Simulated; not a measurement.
## Collinear magnetic orders of EuAl2Ga2

A self-consistent run ends on one state, which hangs on the start. Several orders of EuAl2Ga2 are therefore started and their energies compared.

Method: PBEsol with U = 6 eV on Eu f; plane-wave spin-polarised DFT, collinear, default PAW files, self-consistent single point.

## Step 1: Set-up

It takes space group I4/mmm (No. 139, tetragonal). Conventional cell: a = 4.272 Å, b = 4.272 Å, c = 10.961 Å, α = 90.00°, β = 90.00°, γ = 90.00°. Nearest to Eu lie 8 Ga at 3.27 Å and 8 Al at 3.47 Å. Al has 4 Ga at 2.60 Å and 4 Al at 3.02 Å and 4 Eu at 3.47 Å nearest. Ga has 1 Ga at 2.50 Å and 4 Al at 2.60 Å and 4 Eu at 3.27 Å nearest. Farther neighbours are not listed.

## Step 2: Start 1: ferro +

The first start has every moment pointing the same way.

Contents of input.yaml:

```yaml
crystal:
  lattice:
    - [-2.1361520742, 2.1361520742, 5.4806055178]
    - [2.1361520742, -2.1361520742, 5.4806055178]
    - [2.1361520742, 2.1361520742, -5.4806055178]
  atoms:
    - { symbol: Eu, position: [0.0, 0.0, 0.0], spin: 7.0 }
    - { symbol: Al, position: [0.75, 0.25, 0.5] }
    - { symbol: Al, position: [0.25, 0.75, 0.5] }
    - { symbol: Ga, position: [0.61412168, 0.61412168, 0.0] }
    - { symbol: Ga, position: [0.38587832, 0.38587832, 0.0] }
magnetization:
  spin_polarized: true
kpoints:
  mp_grid: { grid: [14, 14, 14] }
hamiltonian:
  xc: pbesol
  hubbard:
    sites: [{ species: Eu, l: f, u_eff: 6.0 }]
    projectors: ortho-atomic
scf:
  occupations: { method: fermi_dirac, width: 0.1 }
  lower_state_search: "off"
checkpoint:
  write: ground.run
  compress: false
  write_wavefunctions: false
  write_every: 100000
```

Run with:

```sh
$ dft run input.yaml --threads 4 --pin off --max-ram 8192MiB --backend cpu --events-out ev --progress --plain --runs-dir out
```

Then come: start 2: antiferro q=(0,0,1/2) +−; order 3, typed as antiferro q=(0,1/2,0) +−; run 4 (antiferro q=(1/2,1/2,1/2) +−); ranking; check by the couplings. Settings of the main run: cutoff 420 eV, 14×14×14 k-mesh, Fermi-Dirac occupations, smearing width 0.1 eV, search for lower states off, start orbitals atoms, PAW set soft 2.

In doubt: couplings from runs with rigid moments are approximate, which bears on exchange couplings and what follows from them.

What does the calculation give for the largest site moment in that state and next state?

Of the runs that finished, the antiferromagnetic state from the start «antiferro q=(1/2,1/2,1/2) +−» lies lowest, with moments up to 6.93 μB, 0.36 meV a magnetic atom below the next, a ferromagnetic state. The two lowest states lie so close that the mesh, the functional or spin–orbit coupling could swap them. The moments on Eu change by no more than 1 % between the orders, so they keep their size.

```
lowest state found                : antiferromagnetic (started as antiferro q=(1/2,1/2,1/2) +−)
largest site moment in that state : 6.93 μB
net moment a cell in that state   : 0 μB
next state                        : ferromagnetic, 0.356 meV a magnetic atom higher
```

The couplings rank the orders as the self-consistent runs do; the largest miss is 0.313 meV, on an order at 0.356 meV. These are free energies at a smearing of 0.1 eV; extrapolated to zero width the step to the next state is 0.178 meV a magnetic atom.

Wall times in the study that this comes from, which may hold more runs than are used here (PBEsol+U, spin-polarised, EuAl2Ga2, cutoff 420 eV), all on 4 threads of Intel Xeon Platinum 8223CL at 3.00GHz (Skylake/Cascade Lake), shared host:

| run | atoms | k-mesh | wall time |
| --- | --- | --- | --- |
| SCF | 5 | 14×14×14 | 38 s |
| SCF | 10 | 14×14×7 | 81 s |
| SCF | 10 | 14×7×14 | 2.4 min |
| SCF | 10 | 7×14×14 | 52 s |
| SCF, exchange couplings and bands, from a saved state | 10 | 7×14×14 | 7.2 min |

Each time is that of one step. Some steps read the files of earlier runs, which need not all be listed here.

[Logs and program files are shortened in this print: banners, set-up blocks, solver, clock and traceback lines can be left out without a mark of their own.]

[Logs are printed without paths, hosts, clocks, repeated set-up lines and the standing remarks that a program may print on its own settings, such as how far it seeks lower states.]

[Hosts, paths, dates, database ids (printed as entryN), source tags and the programs' standing remarks are cut or masked in the printed files.]

[Where a cell is said to come from a database of computed structures, the database is the Materials Project.]
